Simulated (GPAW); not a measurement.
## NiO2 (P-3m1): G0W0 with GPAW, start to end

How does a plane-wave GW calculation on NiO2 (P-3m1) run from the first input to the gap?

Method: LDA and many-body steps on it, plane waves, in GPAW 26.7.0.

### Step 1. The starting structure

It takes space group P-3m1 (No. 164, trigonal). The conventional cell has a = 2.799 Å, b = 2.799 Å, c = 4.618 Å, α = 90.00°, β = 90.00°, γ = 120.00°. Ni has 6 O at 1.88 Å nearest. O has 3 Ni at 1.88 Å nearest. Farther neighbours and most contacts between anions are not listed.

The cell and positions are those that the Materials Project relaxed with its own functionals (PBE, PBE+U or r2SCAN), kept fixed.

### Step 2. Ground state

This step: GPAW 26.7.0; DFT, LDA, plane waves, PAW.

The ground-state density comes first.

run.py

```python
import json
import numpy as np
from gpaw.mpi import world
from ase import Atoms
from gpaw import GPAW, PW, FermiDirac

atoms = Atoms(['Ni', 'O', 'O'],
    cell=[[2.7987818650, 0.0000000000, 0.0000000000],
      [-1.3993909325, 2.4238161948, 0.0000000000],
      [0.0000000000, 0.0000000000, 4.6182730000]],
    scaled_positions=[[0.0000000000, 0.0000000000, 0.5000000000],
      [0.6666666667, 0.3333333333, 0.7060390000],
      [0.3333333333, 0.6666666667, 0.2939610000]],
    pbc=(True, True, True))
calc = GPAW(mode=PW(600),
    xc='LDA',
    kpts={'size': (9, 9, 6), 'gamma': True},
    occupations=FermiDirac(0.001),
    nbands=-7,
    convergence={'density': 1e-6, 'bands': -3},
    maxiter=100,
    txt='gs.txt')
atoms.calc = calc
res = {'energy': atoms.get_potential_energy()}
kpts = calc.get_ibz_k_points()
res['kpts'] = kpts
res['eigenvalues'] = [calc.get_eigenvalues(kpt=k) for k in range(len(kpts))]
res['n_electrons'] = calc.get_number_of_electrons()
calc.write('gs.gpw')

if world.rank == 0:
    with open('result.json', 'w') as f:
        json.dump(res, f, default=lambda x: x.tolist())
```

On the command line:

```sh
> mpirun -n 4 gpaw python run.py
```

Numbers of over 12 decimals in the logs are rounded to 6 here.

The log of the run:

```text
__  _  _
 | _ |_)|_||  |
 |__||  | ||/\| - 26.7.0

Input parameters:
  mode=PW(ecut=600.0),
  convergence={'density': 1e-06, 'bands': -3},
  kpts=MonkhorstPack(size=(9, 9, 6), gamma=True),
  maxiter=100,
  nbands=-7,
  occupations=Occupations(name='fermi-dirac', width=0.001, fixmagmom=False),
  xc=XC(name='LDA')
  [... matrices ...]
Diagonalizing LCAO Hamiltonian
Converting LCAO to pw mode

           O
       Ni
        O

Atoms  # Å, Bohr magnetons
|   | symbol |         x |        y |        z |    initial magnetic moments |
| 0 |     Ni |  0.000000 | 0.000000 | 2.309137 | ( 0.0000,  0.0000,  0.0000) |
| 1 |      O |  1.399391 | 0.807939 | 3.260681 | ( 0.0000,  0.0000,  0.0000) |
| 2 |      O | -0.000000 | 1.615877 | 1.357592 | ( 0.0000,  0.0000,  0.0000) |

Unit cell  # Å
| periodic |         x |        y |        z |  lengths |     angles |
|      yes |  2.798782 | 0.000000 | 0.000000 | 2.798782 |  90.000000 |
|      yes | -1.399391 | 2.423816 | 0.000000 | 2.798782 |  90.000000 |
|      yes |  0.000000 | 0.000000 | 4.618273 | 4.618273 | 120.000000 |

Number of symmetries: 12
Symmetry operations  # r_c * U_cc + t_c -> r_c
|    | kind |            matrix            |
|  0 |  σ   |  1, 1, 0,  0,-1, 0,  0, 0, 1 |
|  1 |  S6  |  1, 1, 0, -1, 0, 0,  0, 0,-1 |
|  2 |  E   |  1, 0, 0,  0, 1, 0,  0, 0, 1 |
|  3 |  C2  |  1, 0, 0, -1,-1, 0,  0, 0,-1 |
|  4 |  C2  |  0, 1, 0,  1, 0, 0,  0, 0,-1 |
|  5 |  C3  |  0, 1, 0, -1,-1, 0,  0, 0, 1 |
|  6 |  S6  |  0,-1, 0,  1, 1, 0,  0, 0,-1 |
|  7 |  σ   |  0,-1, 0, -1, 0, 0,  0, 0, 1 |
|  8 |  σ   | -1, 0, 0,  1, 1, 0,  0, 0, 1 |
|  9 |  i   | -1, 0, 0,  0,-1, 0,  0, 0,-1 |
| 10 |  C3  | -1,-1, 0,  1, 0, 0,  0, 0, 1 |
| 11 |  C2  | -1,-1, 0,  0, 1, 0,  0, 0,-1 |

BZ-sampling:
  Number of BZ points: 486
  Number of IBZ points: 62

  Monkhorst-Pack size: [9, 9, 6]
  Monkhorst-Pack shift: [0.0, 0.0, 0.083333]

K-points  # in reciprocal-cell coordinates
|     |                                coordinates |     weight |
|   0 | (  0.00000000,   0.00000000,   0.00000000) | 0.00205761 |
|   1 | (  0.00000000,   0.00000000,   0.16666667) | 0.00411523 |
|   2 | (  0.00000000,   0.00000000,   0.33333333) | 0.00411523 |
|   3 | (  0.00000000,   0.00000000,   0.50000000) | 0.00205761 |
|   4 | (  0.11111111,   0.00000000,  -0.33333333) | 0.01234568 |
|   5 | (  0.11111111,   0.00000000,  -0.16666667) | 0.01234568 |
|   6 | (  0.11111111,   0.00000000,   0.00000000) | 0.01234568 |
|   7 | (  0.11111111,   0.00000000,   0.16666667) | 0.01234568 |
|   8 | (  0.11111111,   0.00000000,   0.33333333) | 0.01234568 |
|   9 | (  0.11111111,   0.00000000,   0.50000000) | 0.01234568 |
| ... |                                            |            |
|  61 | (  0.44444444,   0.44444444,   0.50000000) | 0.01234568 |

Plane wave coefficients: 1075
Cutoff: 600.0 eV

Spin-components: 1 (collinear spins)
Bands:           21
Projectors:      16
Spin-degeneracy: 2
Datatype:        complex128

  Storage: CPU
  Wave functions: 22_394_400 bytes (5_598_600 per core)
  Projectors: 24_527_200 bytes (6_131_800 per core)
  [... matrices ...]
Parallelization:
  kpt:    4
  domain: 1
  band:   1

Density:
  Valence electrons: 28.0
  Components: 1
  Grid points: [16 16 27]
  Charge: 0.0  # |e|

Potential:
  Grid points: [16 16 27]

species:
  Ni:
    name:    Nickel
    Z:       28.0
    valence: 16
    core:    12
    charge:  0.0  # [|e|]
    compensation charges:
      type: gauss
      rc: 0.36  # [Å]
      lmax: 2
    cutoffs:
      filter: 2.14  # [Å]
      core: 1.98  # [Å]
    projectors
    | kind |    occ | energy [eV] | rcut [Å] |
    |   4s |  2.000 |      -5.858 |    1.164 |
    |   3p |  6.000 |     -71.266 |    1.207 |
    |   4p |  0.000 |      -1.338 |    1.207 |
    |   3d |  8.000 |      -9.141 |    1.138 |
    |    s |        |      21.353 |    1.164 |
    |    d |        |      18.071 |    1.138 |

    Using partial waves for Ni as LCAO basis

  O:
    name:    Oxygen
    Z:       8.0
    valence: 6
    core:    2
    charge:  0.0  # [|e|]
    compensation charges:
      type: gauss
      rc: 0.21  # [Å]
      lmax: 2
    cutoffs:
      filter: 1.17  # [Å]
      core: 0.83  # [Å]
    projectors
    | kind |    occ | energy [eV] | rcut [Å] |
    |   2s |  2.000 |     -23.752 |    0.688 |
    |   2p |  4.000 |      -9.195 |    0.598 |
    |    s |        |       3.459 |    0.688 |
    |    p |        |      18.016 |    0.598 |
    |    d |        |       0.000 |    0.619 |

    Using partial waves for O as LCAO basis

Reference energy: -45356.412007  # eV

eigensolver:
  PPCG
  Converge bands: -3
  niter=2

density mixing:
  MSR1-Mixer
  Pratt-step length: 0.05
  Maximum mixing coefficient: 0.75
  Old densities: 10
  SVD Regularization: 0.005
  Good broyden scale: 1.0
  Trust region scale: 1.0
  Backstep threshold: 4.0
  History deletion threshold: 6.0
  Fourier metric: weight=20.0, sigma=0.015

occupation numbers:
  Fermi-Dirac:
    width: 0.0010  # eV

poisson solver:
  ecut: 4800.0  # eV

xc functional:
  name: None

Initialization done in: 1.602 s

convergence criteria:
- Maximum integral of absolute [dens]ity change: 1e-06 electrons / valence electron
- Maximum [total energy] change in last 3 cyles: 0.0005 eV / valence electron
- Maximum integral of absolute [eigenst]ate change: 4e-08 eV^2 / valence electron
maximum number of iterations: 100

SCF iterations
|iter     |     time |      energy | eigst |  dens |
|iter:   1|  |  -23.690442 | +0.63 |       |
|iter:   2|  |  -22.932172 | -1.19 | -1.06 |
|iter:   3|  |  -22.394508 | -1.80 | -1.20 |
|iter:   4|  |  -22.306274 | -2.69 | -1.54 |
|iter:   5|  |  -22.235460 | -2.58 | -1.69 |
|iter:   6|  |  -22.227471 | -3.14 | -2.13 |
|iter:   7|  |  -22.227334c| -4.66 | -2.81 |
|iter:   8|  |  -22.227319c| -5.63 | -3.32 |
|iter:   9|  |  -22.227319c| -7.24 | -4.19 |
|iter:  10|  |  -22.227319c| -7.79c| -4.44 |
|iter:  11|  |  -22.227319c| -8.41c| -5.74 |
|iter:  12|  |  -22.227319c| -8.72c| -5.96 |
|iter:  13|  |  -22.227319c| -9.99c| -6.73c|

Converged in 13 steps
SCF loop duration: 4.688 s (0.361 s/step)
Energy contributions relative to reference atoms: (reference = -45356.412007)
  [... matrices ...]
Energy contributions:
  Kinetic:          13.275899
  Coulomb:         -14.031315
  Zero:              0.187769
  External:          0.000000
  Xc:              -21.659672
  Entropy:          -0.000000
  Spinorbit:         0.000000
  ----------------------------
  Free energy:     -22.227319
  Extrapolated:    -22.227319

dipole moment: (-2.959840, -5.126593, 0.000002)  # |e|*Ang

Fermi level: 3.312
Eigenvalues  # (at kpt = [0.000, 0.000, 0.000])
| band index |      eig [eV] | occ [0-2] |
|          0 |       -61.445 |     2.000 |
|        ... |               |           |
|          6 |        -2.734 |     2.000 |
|          7 |        -2.734 |     2.000 |
|          8 |         0.708 |     2.000 |
|          9 |         0.714 |     2.000 |
|         10 |         1.677 |     2.000 |
|         11 |         1.677 |     2.000 |
|         12 |         1.999 |     2.000 |
|         13 |         2.437 |     2.000 |
|         14 |         5.021 |     0.000 |
|         15 |         5.022 |     0.000 |
|         16 |        10.237 |     0.000 |
|         17 |        13.602 |     0.000 |
|         18 |        17.329 |     0.000 |
|         19 |        22.174 |     0.000 |
|         20 |        22.174 |     0.000 |

Gap: 0.956 eV
Transition (v -> c):
  (s=0, k=9, n=13, [0.11, 0.00, 0.50]) -> (s=0, k=30, n=14, [0.33, 0.00, 0.33])
Direct/indirect transitions are different
Direct gap: 1.120 eV
Transition at: (s=0, k=18, n=13, [0.22, 0.00, 0.33])
# Writing to gs.gpw (mode='')
  [... matrices ...]
```

Wall time 8 s (4 MPI ranks of Intel Xeon Platinum 8375C at 2.90GHz (Ice Lake), shared host); peak memory 0.67 GiB; 31 s of CPU time.

This step gave:

- total energy: -22.23 eV
- gap: 0.9559 eV
- k of the valence top: 0.1111, 0, 0.5
- k of the conduction bottom: 0.3333, 0, 0.3333
- least direct gap: 1.120 eV

The gap is indirect, with the least direct gap 0.16 eV higher.

### Step 3. Bands along the symmetry lines

The cheap functional maps the bands first; the places of the edges decide which points the dearer methods must see.

run.py

```python
import json
import numpy as np
from gpaw.mpi import world
from gpaw import GPAW

path = [[0.000000, 0.000000, 0.000000],
    [0.062500, 0.000000, 0.000000],
    [0.125000, 0.000000, 0.000000],
    [0.187500, 0.000000, 0.000000],
    [0.250000, 0.000000, 0.000000],
    [0.312500, 0.000000, 0.000000],
    [0.375000, 0.000000, 0.000000],
    [0.437500, 0.000000, 0.000000],
    [0.500000, 0.000000, 0.000000],
    [0.479167, 0.041667, 0.000000],
    [0.458333, 0.083333, 0.000000],
    [0.437500, 0.125000, 0.000000],
    [0.416667, 0.166667, 0.000000],
    [0.395833, 0.208333, 0.000000],
    [0.375000, 0.250000, 0.000000],
    [0.354167, 0.291667, 0.000000],
    [0.333333, 0.333333, 0.000000],
    [0.291667, 0.291667, 0.000000],
    [0.250000, 0.250000, 0.000000],
    [0.208333, 0.208333, 0.000000],
    [0.166667, 0.166667, 0.000000],
    [0.125000, 0.125000, 0.000000],
    [0.083333, 0.083333, 0.000000],
    [0.041667, 0.041667, 0.000000],
    [0.000000, 0.000000, 0.000000],
    [0.000000, 0.000000, 0.062500],
    [0.000000, 0.000000, 0.125000],
    [0.000000, 0.000000, 0.187500],
    [0.000000, 0.000000, 0.250000],
    [0.000000, 0.000000, 0.312500],
    [0.000000, 0.000000, 0.375000],
    [0.000000, 0.000000, 0.437500],
    [0.000000, 0.000000, 0.500000],
    [0.062500, 0.000000, 0.500000],
    [0.125000, 0.000000, 0.500000],
    [0.187500, 0.000000, 0.500000],
    [0.250000, 0.000000, 0.500000],
    [0.312500, 0.000000, 0.500000],
    [0.375000, 0.000000, 0.500000],
    [0.437500, 0.000000, 0.500000],
    [0.500000, 0.000000, 0.500000],
    [0.479167, 0.041667, 0.500000],
    [0.458333, 0.083333, 0.500000],
    [0.437500, 0.125000, 0.500000],
    [0.416667, 0.166667, 0.500000],
    [0.395833, 0.208333, 0.500000],
    [0.375000, 0.250000, 0.500000],
    [0.354167, 0.291667, 0.500000],
    [0.333333, 0.333333, 0.500000],
    [0.291667, 0.291667, 0.500000],
    [0.250000, 0.250000, 0.500000],
    [0.208333, 0.208333, 0.500000],
    [0.166667, 0.166667, 0.500000],
    [0.125000, 0.125000, 0.500000],
    [0.083333, 0.083333, 0.500000],
    [0.041667, 0.041667, 0.500000],
    [0.000000, 0.000000, 0.500000],
    [0.500000, 0.000000, 0.500000],
    [0.500000, 0.000000, 0.437500],
    [0.500000, 0.000000, 0.375000],
    [0.500000, 0.000000, 0.312500],
    [0.500000, 0.000000, 0.250000],
    [0.500000, 0.000000, 0.187500],
    [0.500000, 0.000000, 0.125000],
    [0.500000, 0.000000, 0.062500],
    [0.500000, 0.000000, 0.000000],
    [0.333333, 0.333333, 0.500000],
    [0.333333, 0.333333, 0.437500],
    [0.333333, 0.333333, 0.375000],
    [0.333333, 0.333333, 0.312500],
    [0.333333, 0.333333, 0.250000],
    [0.333333, 0.333333, 0.187500],
    [0.333333, 0.333333, 0.125000],
    [0.333333, 0.333333, 0.062500],
    [0.333333, 0.333333, 0.000000]]
calc = GPAW('gs.gpw').fixed_density(kpts=path,
    symmetry='off',
    nbands=24,
    convergence={'bands': 20},
    txt='bands.txt')
res = {}
kpts = calc.get_ibz_k_points()
res['kpts'] = kpts
res['eigenvalues'] = [calc.get_eigenvalues(kpt=k) for k in range(len(kpts))]
res['n_electrons'] = calc.get_number_of_electrons()

if world.rank == 0:
    with open('result.json', 'w') as f:
        json.dump(res, f, default=lambda x: x.tolist())
```

On the command line:

```sh
> mpirun -n 4 gpaw python run.py
```

The log of the run:

```text
Diagonalizing LCAO Hamiltonian
Converting LCAO to pw mode
convergence criteria:
- Maximum integral of absolute [eigenst]ate change: 4e-08 eV^2 / valence electron
maximum number of iterations: 100

SCF iterations
|iter     |     time |      energy | eigst |  dens |
|iter:   1|  |             | +1.43 |       |
|iter:   2|  |             | -0.24 |       |
|iter:   3|  |             | -1.39 |       |
|iter:   4|  |             | -3.16 |       |
|iter:   5|  |             | -4.27 |       |
|iter:   6|  |             | -6.03 |       |
|iter:   7|  |             | -7.20 |       |
|iter:   8|  |             | -8.10c|       |
SCF steps: 8
  __  _  _
 | _ |_)|_||  |
 |__||  | ||/\| - 26.7.0

Input parameters:
  mode=PW(ecut=600.0),
  convergence={'bands': 20},
  gpts=array([16, 16, 27]),
  kpts=KPoints(kpts=array([[0.      , 0.      , 0.      ],
         [0.0625  , 0.      , 0.      ],
         [0.125   , 0.      , 0.      ],
         [0.1875  , 0.      , 0.      ],
[...]
[0.479167, 0.041667, 0.      ],
         [0.458333, 0.083333, 0.      ],
[...]
[0.416667, 0.166667, 0.      ],
[...]
[0.5     , 0.      , 0.0625  ],
         [0.5     , 0.      , 0.      ],
[...]
[0.333333, 0.333333, 0.125   ],
         [0.333333, 0.333333, 0.0625  ],
         [0.333333, 0.333333, 0.      ]])),
  maxiter=100,
  nbands=24,
  occupations=Occupations(name='fermi-dirac', width=0.001, fixmagmom=False),
  parallel={},
  symmetry=Symmetry(point_group=False, time_reversal=False),
  xc=XC(name='LDA')
  [... matrices ...]
timing:  # [seconds]
  Total: 0.028  # ━━━━━━━━━━━━━━━━━━━━━━━━━━━━━━━━━━━━━━━━━━━━━━━━━━━━━━━━━━━
```

The job ended after 7.1 s (4 MPI ranks; peak memory 0.72 GiB; 28 s of CPU time).

This step gave:

| Item | Value |
| --- | --- |
| gap | 1.007 eV |
| k of the valence top | 0.125, 0, 0.5 |
| k of the conduction bottom | 0.25, 0, 0.5 |
| least direct gap | 1.299 eV |

The gap is 1.007 eV, +0.051 eV from the run before at this level.

Electronic bands along the path, in eV, zero at the top of the highest filled band:

```
    point  band 11  band 12  band 13  band 14  band 15  band 16  band 17  band 18
        Γ    -1.19    -1.19    -0.87    -0.43     2.16     2.16     7.37    10.74
  halfway    -1.57    -0.88    -0.77    -0.48     1.19     1.95     9.60    13.01
        M    -2.32    -1.73    -1.68    -1.03     1.53     2.11    12.11    12.98
  halfway    -2.56    -1.69    -1.30    -0.67     1.42     1.60    13.03    13.26
        K    -2.87    -1.82    -0.74    -0.74     1.25     1.25    13.55    14.49
  halfway    -1.50    -1.34    -0.68    -0.31     1.40     1.50    10.21    13.74
        Γ    -1.19    -1.19    -0.87    -0.43     2.16     2.16     7.37    10.74
  halfway    -1.58    -1.21    -1.21    -0.19     2.18     2.18     8.08    10.53
        A    -2.15    -1.23    -1.23    -0.11     2.20     2.20     9.52     9.56
  halfway    -1.52    -1.14    -0.85    -0.32     1.01     1.92    10.67    11.50
        L    -1.73    -1.71    -1.68    -1.11     1.53     2.02    11.34    12.50
  halfway    -2.36    -1.70    -1.18    -0.82     1.57     1.70    12.15    13.27
        H    -3.15    -1.80    -0.85    -0.84     1.55     1.55    13.16    14.41
  halfway    -1.48    -1.31    -0.65    -0.48     1.08     1.67    11.02    12.02
        A    -2.15    -1.23    -1.23    -0.11     2.20     2.20     9.52     9.56
jump to L    -1.73    -1.71    -1.68    -1.11     1.53     2.02    11.34    12.50
  halfway    -2.03    -1.73    -1.67    -1.06     1.54     2.06    11.62    12.74
        M    -2.32    -1.73    -1.68    -1.03     1.53     2.11    12.11    12.98
jump to H    -3.15    -1.80    -0.85    -0.84     1.55     1.55    13.16    14.41
  halfway    -3.00    -1.81    -0.80    -0.79     1.40     1.40    13.36    14.53
        K    -2.87    -1.82    -0.74    -0.74     1.25     1.25    13.55    14.49
```

### Step 4. Empty states on the mesh, 6×6×4 mesh, 153 bands

The sums over transitions need many empty states on a uniform mesh; this step solves for them.

run.py

```python
import json
import numpy as np
from gpaw.mpi import world
from gpaw import GPAW

calc = GPAW('gs.gpw').fixed_density(kpts={'size': (6, 6, 4), 'gamma': True},
    parallel={'domain': 1, 'band': 1},
    txt='nscf.txt')
calc.diagonalize_full_hamiltonian(nbands=153)
calc.write('full.gpw', mode='all')
res = {}
kpts = calc.get_ibz_k_points()
res['kpts'] = kpts
res['eigenvalues'] = [calc.get_eigenvalues(kpt=k) for k in range(len(kpts))]
res['n_electrons'] = calc.get_number_of_electrons()

if world.rank == 0:
    with open('result.json', 'w') as f:
        json.dump(res, f, default=lambda x: x.tolist())
```

On the command line:

```sh
> mpirun -n 4 gpaw python run.py
```

The log of the run:

```text
Diagonalizing LCAO Hamiltonian
Converting LCAO to pw mode
convergence criteria:
- Maximum integral of absolute [eigenst]ate change: 4e-08 eV^2 / valence electron
maximum number of iterations: 100

SCF iterations
|iter     |     time |      energy | eigst |  dens |
|iter:   1|  |             | +0.69 |       |
|iter:   2|  |             | -0.87 |       |
|iter:   3|  |             | -1.86 |       |
|iter:   4|  |             | -3.25 |       |
|iter:   5|  |             | -3.97 |       |
|iter:   6|  |             | -5.44 |       |
|iter:   7|  |             | -6.11 |       |
|iter:   8|  |             | -7.41c|       |
SCF steps: 8
  __  _  _
 | _ |_)|_||  |
 |__||  | ||/\| - 26.7.0

Input parameters:
  mode=PW(ecut=600.0),
  convergence={'density': 1e-06, 'bands': -3},
  gpts=array([16, 16, 27]),
  kpts=MonkhorstPack(size=(6, 6, 4), gamma=True),
  maxiter=100,
  nbands=21,
  occupations=Occupations(name='fermi-dirac', width=0.001, fixmagmom=False),
  parallel={'domain': 1, 'band': 1},
  xc=XC(name='LDA')
Matrix size: 1075x1075
# Writing to full.gpw (mode='all')
  [... matrices ...]

timing:  # [seconds]
  Total: 5.205  # ━━━━━━━━━━━━━━━━━━━━━━━━━━━━━━━━━━━━━━━━━━━━━━━━━━━━━━━━━━━
```

Elapsed: 9.5 s, on 4 MPI ranks; peak memory 1.2 GiB.

This step gave:

* gap: 0.9972 eV
* k of the valence top: 0.1667, 0, 0.5
* k of the conduction bottom: 0.3333, 0, 0.25
* least direct gap: 1.412 eV
* k points computed: 24
* lowest point of the top converged band, above the valence top: 145.9721 eV

On this mesh the gap is 0.997 eV. The earlier step found 0.956 eV, so this mesh misses an edge.

(Part 1 of 2 ends here.)

[Paths, hosts, dates, memory and timing lines, banners, echoed tables and standing remarks are left out of the program output.]

[Logs are printed without paths, hosts, clocks, repeated set-up lines and the standing remarks that a program may print on its own settings, such as how far it seeks lower states.]

[Runs of the session that timed out or met a known fault of the program may be left out.]

[Hosts, paths, dates, database ids (printed as entryN), source tags and the programs' standing remarks are cut or masked in the printed files.]
